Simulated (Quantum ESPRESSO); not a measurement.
# Strain and the band edges of AgI

Wanted: volume and shear deformation potentials of AgI, with elastic constants from the same runs.

Program: Quantum ESPRESSO 7.5. Level of theory: DFT PBE, scalar-relativistic, plane waves, PseudoDojo norm-conserving pseudopotentials, table sr-pbe-0.4.1-standard. Results are calculated unless marked as measured.

The database entry behind the starting cell differs from later determinations by our own check (about 0.3 % short), so it need not match the best structure at ambient conditions.

## (1) Starting point

Symmetry: F-43m, No. 216, cubic system. The conventional cell has a = 6.473 Å, b = 6.473 Å, c = 6.473 Å, α = 90.00°, β = 90.00°, γ = 90.00°. Ag has 4 I at 2.80 Å nearest. I has 4 Ag at 2.80 Å nearest. Farther neighbours and most contacts between anions are not listed.

## (2) Ground state

The self-consistent density of the unstrained cell, on which its band runs build.

Input file scf.in:

```
&control
   calculation = 'scf'
   prefix = 'x'
   outdir = './tmp'
   pseudo_dir = './pseudo'
   tprnfor = .true.
   tstress = .true.
/
&system
   ibrav = 0
   nat = 2
   ntyp = 2
   ecutwfc = 82.0
   occupations = 'fixed'
   nbnd = 15
/
&electrons
   conv_thr = 1.0d-12
   mixing_beta = 0.7
   electron_maxstep = 100
/
ATOMIC_SPECIES
 Ag    107.8682  Ag.upf
 I     126.9045  I.upf
CELL_PARAMETERS angstrom
     0.000000000    3.236500000    3.236500000
     3.236500000    0.000000000    3.236500000
     3.236500000    3.236500000    0.000000000
ATOMIC_POSITIONS crystal
 Ag     0.000000000   0.000000000   0.000000000
 I      0.750000000   0.750000000   0.750000000
K_POINTS automatic
 8 8 8 0 0 0
```

Command:

```console
OMP_NUM_THREADS=1 mpirun -n 4 pw.x -nk 4 -in scf.in > scf.out
```

The program printed:

```text
Program PWSCF v.7.5

     This program is part of the open-source Quantum ESPRESSO suite
     for quantum simulation of materials; please cite
         "P. Giannozzi et al., J. Phys.:Condens. Matter 21 395502 (2009);
         "P. Giannozzi et al., J. Phys.:Condens. Matter 29 465901 (2017);
         "P. Giannozzi et al., J. Chem. Phys. 152 154105 (2020);
     in publications or presentations arising from this work. More details at

     Message from routine setup:
[...]
Total force =     0.000000     Total SCF correction =     0.000000

     Computing stress (Cartesian axis) and pressure

          total   stress  (Ry/bohr**3)                   (kbar)     P=       22.45
   0.00015261  -0.00000000  -0.00000000           22.45       -0.00       -0.00
  -0.00000000   0.00015261   0.00000000           -0.00       22.45        0.00
  -0.00000000   0.00000000   0.00015261           -0.00        0.00       22.45

     Writing all to output data dir ./tmp/x.save/ :
     XML data file, charge density, pseudopotentials, collected wavefunctions

   JOB DONE.
[key lines of the parts left out:]
!    total energy              =    -335.94953354 Ry
convergence has been achieved in  11 iterations
```

It took 14 s on 4 MPI ranks of Arm Neoverse V2, shared host; peak memory 0.1 GiB; 57 s of CPU time.

Numbers from this step:

```
free energy                  : -4570.8263 eV
energy per atom              : -2285.4131 eV
volume per atom              : 33.90 Å³
pressure                     : 2.245 GPa
gap on the ground-state mesh : 1.339 eV
```

At this level the gap is 1.34 eV on the k-mesh of the self-consistent run, which can miss the band edges.

## (3) Curvature at the band edges

The curvature is taken from levels at small steps around each extremum, in 13 directions and at two step lengths.

Input file bands.in:

```
&control
  verbosity = 'high'
   calculation = 'bands'
   prefix = 'x'
   outdir = './tmp'
   pseudo_dir = './pseudo'
/
&system
  nbnd = 21
   ibrav = 0
   nat = 2
   ntyp = 2
   ecutwfc = 82.0
   occupations = 'fixed'
/
&electrons
  diago_full_acc = .true.
  diago_thr_init = 1.0d-9
   conv_thr = 1.0d-12
   mixing_beta = 0.7
   electron_maxstep = 100
/
ATOMIC_SPECIES
 Ag    107.8682  Ag.upf
 I     126.9045  I.upf
CELL_PARAMETERS angstrom
     0.000000000    3.236500000    3.236500000
     3.236500000    0.000000000    3.236500000
     3.236500000    3.236500000    0.000000000
ATOMIC_POSITIONS crystal
 Ag     0.000000000   0.000000000   0.000000000
 I      0.750000000   0.750000000   0.750000000
K_POINTS crystal
 106
   0.000000000  0.000000000  0.000000000 1
   0.000000000  0.004120840  0.004120840 1
   0.004120840  0.000000000  0.004120840 1
   0.004120840  0.004120840  0.000000000 1
   0.002913874  0.002913874  0.005827748 1
  -0.002913874  0.002913874  0.000000000 1
   0.002913874  0.005827748  0.002913874 1
  -0.002913874  0.000000000  0.002913874 1
      [... 98 more points cut here ...]
```

Command:

```console
OMP_NUM_THREADS=1 mpirun -n 4 pw.x -nk 4 -in bands.in > bands.out
```

The program printed:

```text
[banner, memory and clock lines left out]
Program PWSCF v.7.5

     Atomic positions and unit cell read from directory:
     ./tmp/x.save/

     Message from routine setup:
     using ibrav=0 with symmetry is DISCOURAGED, use correct ibrav instead

     G-vector sticks info

     bravais-lattice index     =            0
     lattice parameter (alat)  =       8.6495  a.u.
     unit-cell volume          =     457.5657 (a.u.)^3
     number of atoms/cell      =            2
     number of atomic types    =            2
     number of electrons       =        26.00
[...]
11.5340  14.8445  15.9355  15.9397  16.9848

          k =-0.0000 0.0058 0.0000 (  5769 PWs)   bands (ev):

[...]
11.5340  14.8445  15.9355  15.9397  16.9848

          k = 0.0000-0.0000 0.0058 (  5769 PWs)   bands (ev):

[...]
11.5340  14.8445  15.9355  15.9397  16.9848

     [... levels at further points cut ...]
          k = 0.0126-0.0126-0.0126 (  5769 PWs)   bands (ev):

   -84.8491 -48.3596 -48.3596 -48.3596  -7.0981   1.5011   1.5022   1.5022
     2.6723   2.6723   5.7546   5.7734   5.7734   7.1350  11.5265  11.5376
    11.5376  14.8620  15.9121  15.9121  16.9681

     XML data file, pseudopotentials, collected wavefunctions
```

Run time: 24 s. Hardware: 4 MPI ranks; peak memory 0.08 GiB.

This step gave:

- gap: 1.339 eV
- least direct gap at the extrema: 1.339 eV

Principal masses from central differences at 0.008 and 0.03 1/Å; none where several bands meet, where no mass tensor could be fitted or where the gap at the point is too small for a parabola; 0.04 and 0.08 1/Å away from Γ, extrapolated to zero step, since the plane-wave count jumps with k. Band extrema:

| band | point | k1 | k2 | k3 | valleys in the zone | degeneracy | E - E_VBM (eV) | direct gap there (eV) | m1 (m_e) | m2 (m_e) | m3 (m_e) | DOS mass of one valley (m_e) | conductivity mass (m_e) | non-parabolicity (1/eV) |
| --- | --- | --- | --- | --- | --- | --- | --- | --- | --- | --- | --- | --- | --- | --- |
| conduction | Γ | 0 | 0 | 0 | 1 | 1 | 1.339 | 1.339 | 0.167 | 0.167 | 0.167 | 0.167 | 0.167 | - |
| valence | Γ | 0 | 0 | 0 | 1 | 3 | 0 | 1.339 | - | - | - | - | - | - |

The refined gap is 1.339 eV, within a few meV of the value on the ground-state mesh. The valence top is threefold here, which spin–orbit coupling would split.

## (4) Ground state of the strained cell: uniform, +1 %

Uniform scaling of the cell gives the volume potentials and the stiffness against it.

The cell differs from the one that the last finished run ended in (a 4.577 → 4.623 Å, b 4.577 → 4.623 Å, c 4.577 → 4.623 Å).

Edit scf.in of step 2 so:

```diff
@@ -17,3 +17,3 @@
 &electrons
-   conv_thr = 1.0d-12
+   conv_thr = 1.0d-10
    mixing_beta = 0.7
@@ -25,5 +25,5 @@
 CELL_PARAMETERS angstrom
-     0.000000000    3.236500000    3.236500000
-     3.236500000    0.000000000    3.236500000
-     3.236500000    3.236500000    0.000000000
+     0.000000000    3.268865000    3.268865000
+     3.268865000    0.000000000    3.268865000
+     3.268865000    3.268865000    0.000000000
 ATOMIC_POSITIONS crystal
@@ -32,2 +32,2 @@
 K_POINTS automatic
- 8 8 8 0 0 0
+ 6 6 6 0 0 0
```

Command:

```console
OMP_NUM_THREADS=1 mpirun -n 4 pw.x -nk 4 -in scf.in > scf.out
```

The program printed:

```text
[banner, memory and clock lines left out]
Program PWSCF v.7.5

     Message from routine setup:
     using ibrav=0 with symmetry is DISCOURAGED, use correct ibrav instead

     G-vector sticks info

     bravais-lattice index     =            0
     lattice parameter (alat)  =       8.7360  a.u.
     unit-cell volume          =     471.4304 (a.u.)^3
     number of atoms/cell      =            2
     number of atomic types    =            2
     number of electrons       =        26.00
[...]
atom    2 type  2   force =     0.00000000   -0.00000000   -0.00000000

     Total force =     0.000000     Total SCF correction =     0.000000

     Computing stress (Cartesian axis) and pressure

          total   stress  (Ry/bohr**3)                   (kbar)     P=       12.06
   0.00008200  -0.00000000  -0.00000000           12.06       -0.00       -0.00
  -0.00000000   0.00008200  -0.00000000           -0.00       12.06       -0.00
  -0.00000000  -0.00000000   0.00008200           -0.00       -0.00       12.06

     XML data file, charge density, pseudopotentials, collected wavefunctions
[key lines of the parts left out:]
!    total energy              =    -335.95112254 Ry
convergence has been achieved in  10 iterations
```

Wall time 9.9 s (4 MPI ranks); peak memory 0.27 GiB; 39 s of CPU time.

The run ends at a pressure of 1.21 GPa.

## (5) Strained cell: uniform, +1 %

The levels at the band extrema in this cell.

Input file bands.in:

```
&control
  verbosity = 'high'
   calculation = 'bands'
   prefix = 'x'
   outdir = './tmp'
   pseudo_dir = './pseudo'
/
&system
  nbnd = 21
   ibrav = 0
   nat = 2
   ntyp = 2
   ecutwfc = 82.0
   occupations = 'fixed'
/
&electrons
  diago_full_acc = .true.
  diago_thr_init = 1.0d-9
   conv_thr = 1.0d-10
   mixing_beta = 0.7
   electron_maxstep = 100
/
ATOMIC_SPECIES
 Ag    107.8682  Ag.upf
 I     126.9045  I.upf
CELL_PARAMETERS angstrom
     0.000000000    3.268865000    3.268865000
     3.268865000    0.000000000    3.268865000
     3.268865000    3.268865000    0.000000000
ATOMIC_POSITIONS crystal
 Ag     0.000000000   0.000000000   0.000000000
 I      0.750000000   0.750000000   0.750000000
K_POINTS crystal
 2
   0.000000000  0.000000000  0.000000000 1
   0.000000000  0.000000000  0.000000000 1
```

Command:

```console
OMP_NUM_THREADS=1 mpirun -n 4 pw.x -nk 4 -in bands.in > bands.out
```

The program printed:

```text
[banner, memory and clock lines left out]
Program PWSCF v.7.5

     Atomic positions and unit cell read from directory:
     ./tmp/x.save/

     Message from routine setup:
     using ibrav=0 with symmetry is DISCOURAGED, use correct ibrav instead

     Message from routine divide_et_impera:
     suboptimal parallelization: some nodes have no k-points

     G-vector sticks info

     bravais-lattice index     =            0
     lattice parameter (alat)  =       8.7360  a.u.
     unit-cell volume          =     471.4304 (a.u.)^3
     number of atoms/cell      =            2
[...]
ethr =  1.00E-09,  avg # of iterations = 18.0

     End of band structure calculation

          k = 0.0000 0.0000 0.0000 (  5961 PWs)   bands (ev):

   -85.1359 -48.6463 -48.6463 -48.6463  -7.3383   1.2744   1.2744   1.2744
     2.3949   2.3949   5.3698   5.3698   5.3698   6.7094  11.1783  11.1783
    11.1783  14.3996  15.4983  15.4983  16.5772

          k = 0.0000 0.0000 0.0000 (  5961 PWs)   bands (ev):

   -85.1359 -48.6463 -48.6463 -48.6463  -7.3383   1.2744   1.2744   1.2744
     2.3949   2.3949   5.3698   5.3698   5.3698   6.7094  11.1783  11.1783
    11.1783  14.3996  15.4983  15.4983  16.5772

     XML data file, pseudopotentials, collected wavefunctions
```

Run time: 1.7 s. Hardware: 4 MPI ranks; peak memory 0.27 GiB.

From the highest filled level of the list; bands 1 to 13 are filled. Levels at the listed points:

| k1 | k2 | k3 | band 11 (eV) | band 12 (eV) | band 13 (eV) | band 14 (eV) | band 15 (eV) | band 16 (eV) |
| --- | --- | --- | --- | --- | --- | --- | --- | --- |
| 0 | 0 | 0 | 0 | 0 | 0 | 1.34 | 5.809 | 5.809 |
| 0 | 0 | 0 | 0 | 0 | 0 | 1.34 | 5.809 | 5.809 |

## (6) Ground state of the strained cell: uniform, -1 %

The opposite sign, so that central differences cancel the even orders.

The cell differs from the one that the last finished run ended in (a 4.623 → 4.531 Å, b 4.623 → 4.531 Å, c 4.623 → 4.531 Å).

Edit scf.in of step 4 so:

```diff
@@ -25,5 +25,5 @@
 CELL_PARAMETERS angstrom
-     0.000000000    3.268865000    3.268865000
-     3.268865000    0.000000000    3.268865000
-     3.268865000    3.268865000    0.000000000
+     0.000000000    3.204135000    3.204135000
+     3.204135000    0.000000000    3.204135000
+     3.204135000    3.204135000    0.000000000
 ATOMIC_POSITIONS crystal
```

Command:

```console
OMP_NUM_THREADS=1 mpirun -n 4 pw.x -nk 4 -in scf.in > scf.out
```

The program printed:

```text
[banner, memory and clock lines left out]
Program PWSCF v.7.5

     Message from routine setup:
     using ibrav=0 with symmetry is DISCOURAGED, use correct ibrav instead

     G-vector sticks info

     bravais-lattice index     =            0
     lattice parameter (alat)  =       8.5630  a.u.
     unit-cell volume          =     443.9755 (a.u.)^3
     number of atoms/cell      =            2
     number of atomic types    =            2
     number of electrons       =        26.00
[...]
atom    2 type  2   force =     0.00000000    0.00000000    0.00000000

     Total force =     0.000000     Total SCF correction =     0.000000

     Computing stress (Cartesian axis) and pressure

          total   stress  (Ry/bohr**3)                   (kbar)     P=       34.89
   0.00023715  -0.00000000  -0.00000000           34.89       -0.00       -0.00
  -0.00000000   0.00023715   0.00000000           -0.00       34.89        0.00
  -0.00000000   0.00000000   0.00023715           -0.00        0.00       34.89

     XML data file, charge density, pseudopotentials, collected wavefunctions
[key lines of the parts left out:]
!    total energy              =    -335.94676318 Ry
convergence has been achieved in   8 iterations
```

Run time: 6.2 s. Hardware: 4 MPI ranks; peak memory 0.27 GiB; 24 s of CPU time.

The run ends at a pressure of 3.49 GPa.

## (7) Strained cell: uniform, -1 %

Edit bands.in of step 5 so:

```diff
@@ -26,5 +26,5 @@
 CELL_PARAMETERS angstrom
-     0.000000000    3.268865000    3.268865000
-     3.268865000    0.000000000    3.268865000
-     3.268865000    3.268865000    0.000000000
+     0.000000000    3.204135000    3.204135000
+     3.204135000    0.000000000    3.204135000
+     3.204135000    3.204135000    0.000000000
 ATOMIC_POSITIONS crystal
```

Command:

```console
OMP_NUM_THREADS=1 mpirun -n 4 pw.x -nk 4 -in bands.in > bands.out
```

The program printed:

```text
[banner, memory and clock lines left out]
Program PWSCF v.7.5

     Atomic positions and unit cell read from directory:
     ./tmp/x.save/

     Message from routine setup:
     using ibrav=0 with symmetry is DISCOURAGED, use correct ibrav instead

     Message from routine divide_et_impera:
     suboptimal parallelization: some nodes have no k-points

     G-vector sticks info

     bravais-lattice index     =            0
     lattice parameter (alat)  =       8.5630  a.u.
     unit-cell volume          =     443.9755 (a.u.)^3
     number of atoms/cell      =            2
[...]
ethr =  1.00E-09,  avg # of iterations = 18.0

     End of band structure calculation

          k = 0.0000 0.0000 0.0000 (  5601 PWs)   bands (ev):

   -84.5523 -48.0631 -48.0631 -48.0631  -6.8485   1.7377   1.7377   1.7377
     2.9587   2.9587   6.2016   6.2016   6.2016   7.5402  11.9042  11.9042
    11.9042  15.3043  16.4007  16.4007  17.4066

          k = 0.0000 0.0000 0.0000 (  5601 PWs)   bands (ev):

   -84.5523 -48.0631 -48.0631 -48.0631  -6.8485   1.7377   1.7377   1.7377
     2.9587   2.9587   6.2016   6.2016   6.2016   7.5402  11.9042  11.9042
    11.9042  15.3043  16.4007  16.4007  17.4066

     XML data file, pseudopotentials, collected wavefunctions
```

Wall time 1.5 s (4 MPI ranks); peak memory 0.27 GiB.

From the highest filled level of the list; bands 1 to 13 are filled. Levels at the listed points:

| k1 | k2 | k3 | band 11 (eV) | band 12 (eV) | band 13 (eV) | band 14 (eV) | band 15 (eV) | band 16 (eV) |
| --- | --- | --- | --- | --- | --- | --- | --- | --- |
| 0 | 0 | 0 | 0 | 0 | 0 | 1.339 | 5.703 | 5.703 |
| 0 | 0 | 0 | 0 | 0 | 0 | 1.339 | 5.703 | 5.703 |

## (8) Ground state of the strained cell: along z, +1 %

A stretch along z lowers the symmetry: it can split degenerate edges and shift valleys on the z axis against those on x and y.

The cell differs from the one that the last finished run ended in (a 4.531 → 4.600 Å, b 4.531 → 4.600 Å, c 4.531 → 4.577 Å, γ 60.0 → 59.7°).

Edit scf.in of step 6 so:

```diff
@@ -25,5 +25,5 @@
 CELL_PARAMETERS angstrom
-     0.000000000    3.204135000    3.204135000
-     3.204135000    0.000000000    3.204135000
-     3.204135000    3.204135000    0.000000000
+     0.000000000    3.236500000    3.268865000
+     3.236500000    0.000000000    3.268865000
+     3.236500000    3.236500000    0.000000000
 ATOMIC_POSITIONS crystal
```

Command:

```console
OMP_NUM_THREADS=1 mpirun -n 4 pw.x -nk 4 -in scf.in > scf.out
```

The program printed:

```text
[banner, memory and clock lines left out]
Program PWSCF v.7.5

     Message from routine setup:
     using ibrav=0 with symmetry is DISCOURAGED, use correct ibrav instead

     G-vector sticks info

     bravais-lattice index     =            0
     lattice parameter (alat)  =       8.6928  a.u.
     unit-cell volume          =     462.1413 (a.u.)^3
     number of atoms/cell      =            2
     number of atomic types    =            2
     number of electrons       =        26.00
[...]
atom    2 type  2   force =     0.00000000    0.00000000    0.00000000

     Total force =     0.000000     Total SCF correction =     0.000000

     Computing stress (Cartesian axis) and pressure

          total   stress  (Ry/bohr**3)                   (kbar)     P=       18.86
   0.00012928  -0.00000000   0.00000000           19.02       -0.00        0.00
  -0.00000000   0.00012928  -0.00000000           -0.00       19.02       -0.00
   0.00000000  -0.00000000   0.00012614            0.00       -0.00       18.56

     XML data file, charge density, pseudopotentials, collected wavefunctions
[key lines of the parts left out:]
!    total energy              =    -335.95010966 Ry
convergence has been achieved in  10 iterations
```

Wall time 15 s (4 MPI ranks); peak memory 0.27 GiB; 61 s of CPU time.

The run ends at a pressure of 1.89 GPa.

## (9) Strained cell: along z, +1 %

Edit bands.in of step 7 so:

```diff
@@ -26,5 +26,5 @@
 CELL_PARAMETERS angstrom
-     0.000000000    3.204135000    3.204135000
-     3.204135000    0.000000000    3.204135000
-     3.204135000    3.204135000    0.000000000
+     0.000000000    3.236500000    3.268865000
+     3.236500000    0.000000000    3.268865000
+     3.236500000    3.236500000    0.000000000
 ATOMIC_POSITIONS crystal
```

Command:

```console
OMP_NUM_THREADS=1 mpirun -n 4 pw.x -nk 4 -in bands.in > bands.out
```

The program printed:

```text
[banner, memory and clock lines left out]
Program PWSCF v.7.5

     Atomic positions and unit cell read from directory:
     ./tmp/x.save/

     Message from routine setup:
     using ibrav=0 with symmetry is DISCOURAGED, use correct ibrav instead

     Message from routine divide_et_impera:
     suboptimal parallelization: some nodes have no k-points

     G-vector sticks info

     bravais-lattice index     =            0
     lattice parameter (alat)  =       8.6928  a.u.
     unit-cell volume          =     462.1413 (a.u.)^3
     number of atoms/cell      =            2
[...]
ethr =  1.00E-09,  avg # of iterations = 31.0

     End of band structure calculation

          k = 0.0000 0.0000 0.0000 (  5833 PWs)   bands (ev):

   -84.9449 -48.4556 -48.4556 -48.4551  -7.1785   1.4222   1.4279   1.4279
     2.5754   2.5838   5.6270   5.6454   5.6454   6.9782  11.4050  11.4195
    11.4195  14.6943  15.7288  15.8514  16.7481

          k = 0.0000 0.0000 0.0000 (  5833 PWs)   bands (ev):

   -84.9449 -48.4556 -48.4556 -48.4551  -7.1785   1.4222   1.4279   1.4279
     2.5754   2.5838   5.6270   5.6454   5.6454   6.9782  11.4050  11.4195
    11.4195  14.6943  15.7288  15.8514  16.7481

     XML data file, pseudopotentials, collected wavefunctions
```

Wall time 1.8 s (4 MPI ranks); peak memory 0.27 GiB.

From the highest filled level of the list; bands 1 to 13 are filled. Levels at the listed points:

| k1 | k2 | k3 | band 11 (eV) | band 12 (eV) | band 13 (eV) | band 14 (eV) | band 15 (eV) | band 16 (eV) |
| --- | --- | --- | --- | --- | --- | --- | --- | --- |
| 0 | 0 | 0 | -0.0183 | 0 | 0 | 1.333 | 5.76 | 5.774 |
| 0 | 0 | 0 | -0.0183 | 0 | 0 | 1.333 | 5.76 | 5.774 |

(Continued in part 2 of 2.)

[Launcher and loader lines and one remark on files are left out of these logs.]

[Logs are printed without paths, hosts, clocks, repeated set-up lines and the standing remarks that a program may print on its own settings, such as how far it seeks lower states.]

[Hosts, paths, dates, database ids (printed as entryN), source tags and the programs' standing remarks are cut or masked in the printed files.]
